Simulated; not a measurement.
# Levels of theory for the phonons of LiBe (Pm-3m), part 4 of 4

Which level is worth its cost for the vibrations of LiBe (Pm-3m)?

DFT PBEsol, scalar-relativistic, plane waves, PAW (the session's first sound run).

So far, highest frequency on the path or at a solved wavevector (cm⁻¹): step 4 (phonons at this level, cutoff 420 eV, task phonons by linear response, PBEsol, PAW) 560; step 8 (phonons at this level, cutoff 420 eV, task phonons by linear response (run 3), PBE, PAW) 551; step 10 (phonons at this level, cutoff 420 eV, task phonons by linear response (run 4), PBE+D4, PAW) 562; step 12 (phonons at this level, cutoff 500 eV, task phonons by finite displacements, r2SCAN+rVV10, PAW) 564; step 14 (phonons at this level, cu.

## (15) Comparing the runs (continued)

The runs together. Phonon density of states against wavenumber; read off at these points; values in 1/cm⁻¹/cell:

| wavenumber (cm⁻¹) | PBEsol, PAW | LDA, PAW | PBE, PAW | PBE+D4, PAW | r2SCAN+rVV10, PAW | PBE, JTH PAW |
| --- | --- | --- | --- | --- | --- | --- |
| -95 | 1.0e-5 | - | 0.0015 | 2.8e-4 | 1.5e-4 | 0.00158 |
| -65 | 0.00211 | 0.00176 | 0.00246 | 0.00215 | 0.00216 | 0.00245 |
| -45 | 0.00191 | 0.00154 | 0.00198 | 0.00178 | 0.00186 | 0.00197 |
| -15 | 0.00157 | 0.00141 | 0.0017 | 0.00157 | 0.00159 | 0.00171 |
| 15 | 0.00202 | 0.00187 | 0.00217 | 0.00201 | 0.00203 | 0.00218 |
| 35 | 0.00282 | 0.00258 | 0.00298 | 0.00278 | 0.00284 | 0.00301 |
| 65 | 0.0049 | 0.00459 | 0.00591 | 0.0048 | 0.00489 | 0.00595 |
| 85 | 0.0075 | 0.0064 | 0.00945 | 0.00737 | 0.00759 | 0.00945 |
| 95 | 0.00986 | 0.00767 | 0.00793 | 0.00972 | 0.00982 | 0.00782 |
| 115 | 0.00685 | 0.00836 | 0.00621 | 0.00689 | 0.00668 | 0.00619 |
| 145 | 0.00548 | 0.00583 | 0.00495 | 0.00559 | 0.00535 | 0.00492 |
| 165 | 0.00456 | 0.00466 | 0.00463 | 0.0046 | 0.00448 | 0.00463 |
| 195 | 0.00534 | 0.00504 | 0.00556 | 0.00533 | 0.00524 | 0.00557 |
| 225 | 0.00696 | 0.00633 | 0.0075 | 0.00694 | 0.0068 | 0.00752 |
| 245 | 0.00923 | 0.00789 | 0.0108 | 0.00929 | 0.00889 | 0.0108 |
| 275 | 0.0088 | 0.0102 | 0.00856 | 0.00858 | 0.00882 | 0.00859 |
| 305 | 0.0093 | 0.00874 | 0.00934 | 0.00919 | 0.00914 | 0.00935 |
| 325 | 0.0126 | 0.00952 | 0.0143 | 0.0119 | 0.0115 | 0.0143 |
| 335 | 0.0126 | 0.0120 | 0.00919 | 0.0133 | 0.0138 | 0.00911 |
| 355 | 0.00807 | 0.00867 | 0.00777 | 0.00806 | 0.0082 | 0.00777 |
| 385 | 0.00739 | 0.00743 | 0.00691 | 0.00738 | 0.00747 | 0.00688 |
| 405 | 0.00559 | 0.0064 | 0.006 | 0.00539 | 0.00542 | 0.00596 |
| 435 | 0.0119 | 0.00323 | 0.0211 | 0.0117 | 0.0105 | 0.0216 |
| 445 | 0.0269 | 0.0102 | 0.0271 | 0.0242 | 0.0216 | 0.0269 |
| 455 | 0.0239 | 0.0198 | 0.0209 | 0.0247 | 0.0256 | 0.0207 |
| 485 | 0.0202 | 0.0162 | 0.0213 | 0.0197 | 0.0195 | 0.0214 |
| 515 | 0.0297 | 0.0202 | 0.0404 | 0.0286 | 0.0279 | 0.0411 |
| 525 | 0.0424 | 0.0261 | 0.0408 | 0.0379 | 0.0365 | 0.0403 |
| 535 | 0.0382 | 0.0317 | 0.0206 | 0.0408 | 0.0432 | 0.0195 |
| 565 | 1.0e-5 | 0.00899 | - | 1.7e-4 | 8.1e-4 | - |

The runs together, line Be. Partial phonon density of states, Be against wavenumber; read off at these points; values in 1/cm⁻¹/cell:

```csv
wavenumber (cm⁻¹),"PBEsol, PAW","LDA, PAW","PBE, PAW","PBE+D4, PAW","r2SCAN+rVV10, PAW","PBE, JTH PAW"
-100.0,4.2e-5,-,8.3e-4,1.6e-4,1.3e-4,9.0e-4
-75.0,0.00195,7.0e-4,0.00175,0.00182,0.00193,0.00178
-50.0,0.00154,0.00185,0.00247,0.00193,0.00164,0.00248
-25.0,0.00189,8.3e-4,7.8e-4,0.00160,0.00169,8.0e-4
0.0,6.9e-5,1.7e-4,9.1e-5,8.4e-5,1.8e-4,1.2e-4
25.0,0.00219,9.7e-4,0.00158,0.00137,0.00171,0.00140
50.0,0.00274,0.00332,0.00350,0.00250,0.00264,0.00367
75.0,0.00530,0.00422,0.00585,0.00572,0.00537,0.00593
100.0,0.00701,0.00737,0.00573,0.00700,0.00664,0.00571
125.0,0.00523,0.00486,0.00415,0.00537,0.00506,0.00412
150.0,0.00411,0.00460,0.00376,0.00421,0.00407,0.00376
175.0,0.00405,0.00348,0.00410,0.00400,0.00398,0.00407
200.0,0.00387,0.00344,0.00501,0.00412,0.00361,0.00499
225.0,0.00532,0.00557,0.00605,0.00553,0.00515,0.00604
250.0,0.00745,0.00603,0.00848,0.00732,0.00703,0.00855
258.1,0.00924,0.00736,0.00840,0.00891,0.00895,0.00828
275.0,0.00649,0.00832,0.00650,0.00625,0.00650,0.00649
300.0,0.00839,0.00697,0.00786,0.00821,0.00828,0.00779
325.0,0.0111,0.00682,0.0116,0.0105,0.0101,0.0115
331.7,0.0120,0.00927,0.00908,0.0120,0.0121,0.00892
340.3,0.00736,0.0122,0.00643,0.00795,0.00844,0.00642
350.0,0.00643,0.00795,0.00601,0.00639,0.00650,0.00601
375.0,0.00547,0.00642,0.00544,0.00543,0.00562,0.00545
400.0,0.00413,0.00564,0.00339,0.00423,0.00455,0.00336
425.0,0.00278,0.00187,0.00350,0.00247,0.00234,0.00350
450.0,0.00312,0.00258,0.00347,0.00303,0.00277,0.00345
475.0,0.00378,0.00305,0.00393,0.00360,0.00338,0.00396
500.0,0.00500,0.00395,0.00610,0.00486,0.00488,0.00615
525.0,0.0102,0.00600,0.0106,0.00930,0.00894,0.0105
530.8,0.0110,0.00683,0.00898,0.0108,0.0106,0.00876
550.0,0.00358,0.0101,0.00118,0.00474,0.00522,0.00111
575.0,0,0.00156,-,6.6e-6,1.9e-5,-
```

## (16) The ladder

All rungs together, with their cost.

Cost is the CPU time of the rung's last relaxation and its phonon run, which differ in method or in what they compute, so the costs are not like for like. Ladder, by row:

```csv
level,volume (Å³/atom),gap on mesh (eV),highest optical mode at Γ (cm⁻¹),"lowest solved mode, acoustic zeros apart (cm⁻¹)",highest frequency (cm⁻¹),zero-point energy (eV/cell),mean ε∞,core-minutes
"PBEsol, PAW",11,0,560.2,-91.5,560.3,–,–,0.7
"LDA, PAW",10.47,0,579.4,-78,579.4,–,–,0.8
"PBE, PAW",11.15,0,551.4,-103.9,551.4,–,–,0.7
"PBE+D4, PAW",10.95,0,561.6,-95.9,561.6,–,–,1
"r2SCAN+rVV10, PAW",11.22,0,563.9,-94.4,563.9,–,–,8.1
"PBE, JTH PAW",11.16,0,550.9,-104.5,550.9,–,–,3.9
```

## (17) Results

* highest optical mode at the zone centre (no LO-TO term), PBEsol, PAW: 560 cm⁻¹
* highest optical mode at the zone centre (no LO-TO term), LDA, PAW: 579 cm⁻¹
* highest optical mode at the zone centre (no LO-TO term), PBE, PAW: 551 cm⁻¹
* highest optical mode at the zone centre (no LO-TO term), PBE+D4, PAW: 562 cm⁻¹
* highest optical mode at the zone centre (no LO-TO term), r2SCAN+rVV10, PAW: 564 cm⁻¹
* highest optical mode at the zone centre (no LO-TO term), PBE, JTH PAW: 551 cm⁻¹

What this shows: Across the rungs the highest optical mode at the zone centre (no LO-TO term) spans 551 cm⁻¹ (PBE, JTH PAW) to 579 cm⁻¹ (LDA, PAW), a spread of 5.1 % of the base value, while the cell spans 10.48 (LDA, PAW) to 11.22 Å³/atom (r2SCAN+rVV10, PAW). The structure has imaginary modes at every level. The phonon runs cost from 38 s (LDA, PAW) to 7.8 min (r2SCAN+rVV10, PAW) of CPU time. The rungs differ in method, mesh or in what they compute (field response, Raman tensors), so these times are not like for like. With no gap, or one that is small against the smearing, the frequencies hang on the k mesh and the smearing, most of all near Kohn anomalies. The phonon runs are without spin polarisation, although the cell has an odd electron count. A phonon run warned that its eigensolver left some bands unconverged in a pass. In the phonons the program treats the change of the C6 weights of the dispersion term with coordination only in part. These are harmonic frequencies at zero temperature: anharmonic shifts, linewidths and thermal expansion are left out.

Measured cost of this study's runs, whether or not they are used above (LiBe, k-mesh 16×16×16, q-mesh 2×2×2), all on 4 threads of Arm Neoverse V2, shared host:

| run | level | atoms | cutoff | wall time |
| --- | --- | --- | --- | --- |
| DFPT phonons | PBEsol | 2 | 420 eV | 11 s |
| DFPT phonons | LDA | 2 | 420 eV | 10 s |
| DFPT phonons | PBE | 2 | 420 eV | 11 s |
| DFPT phonons | PBE+D4 | 2 | 420 eV | 14 s |
| finite-displacement phonons | r2SCAN+rVV10 | 2 in the unit cell | 500 eV | 2 min |
| DFPT phonons | PBE | 2 | 1170 eV | 55 s |

[Logs are printed without paths, hosts, clocks, repeated set-up lines and the standing remarks that a program may print on its own settings, such as how far it seeks lower states.]

[Hosts, paths, dates, database ids (printed as entryN), source tags and the programs' standing remarks are cut or masked in the printed files.]
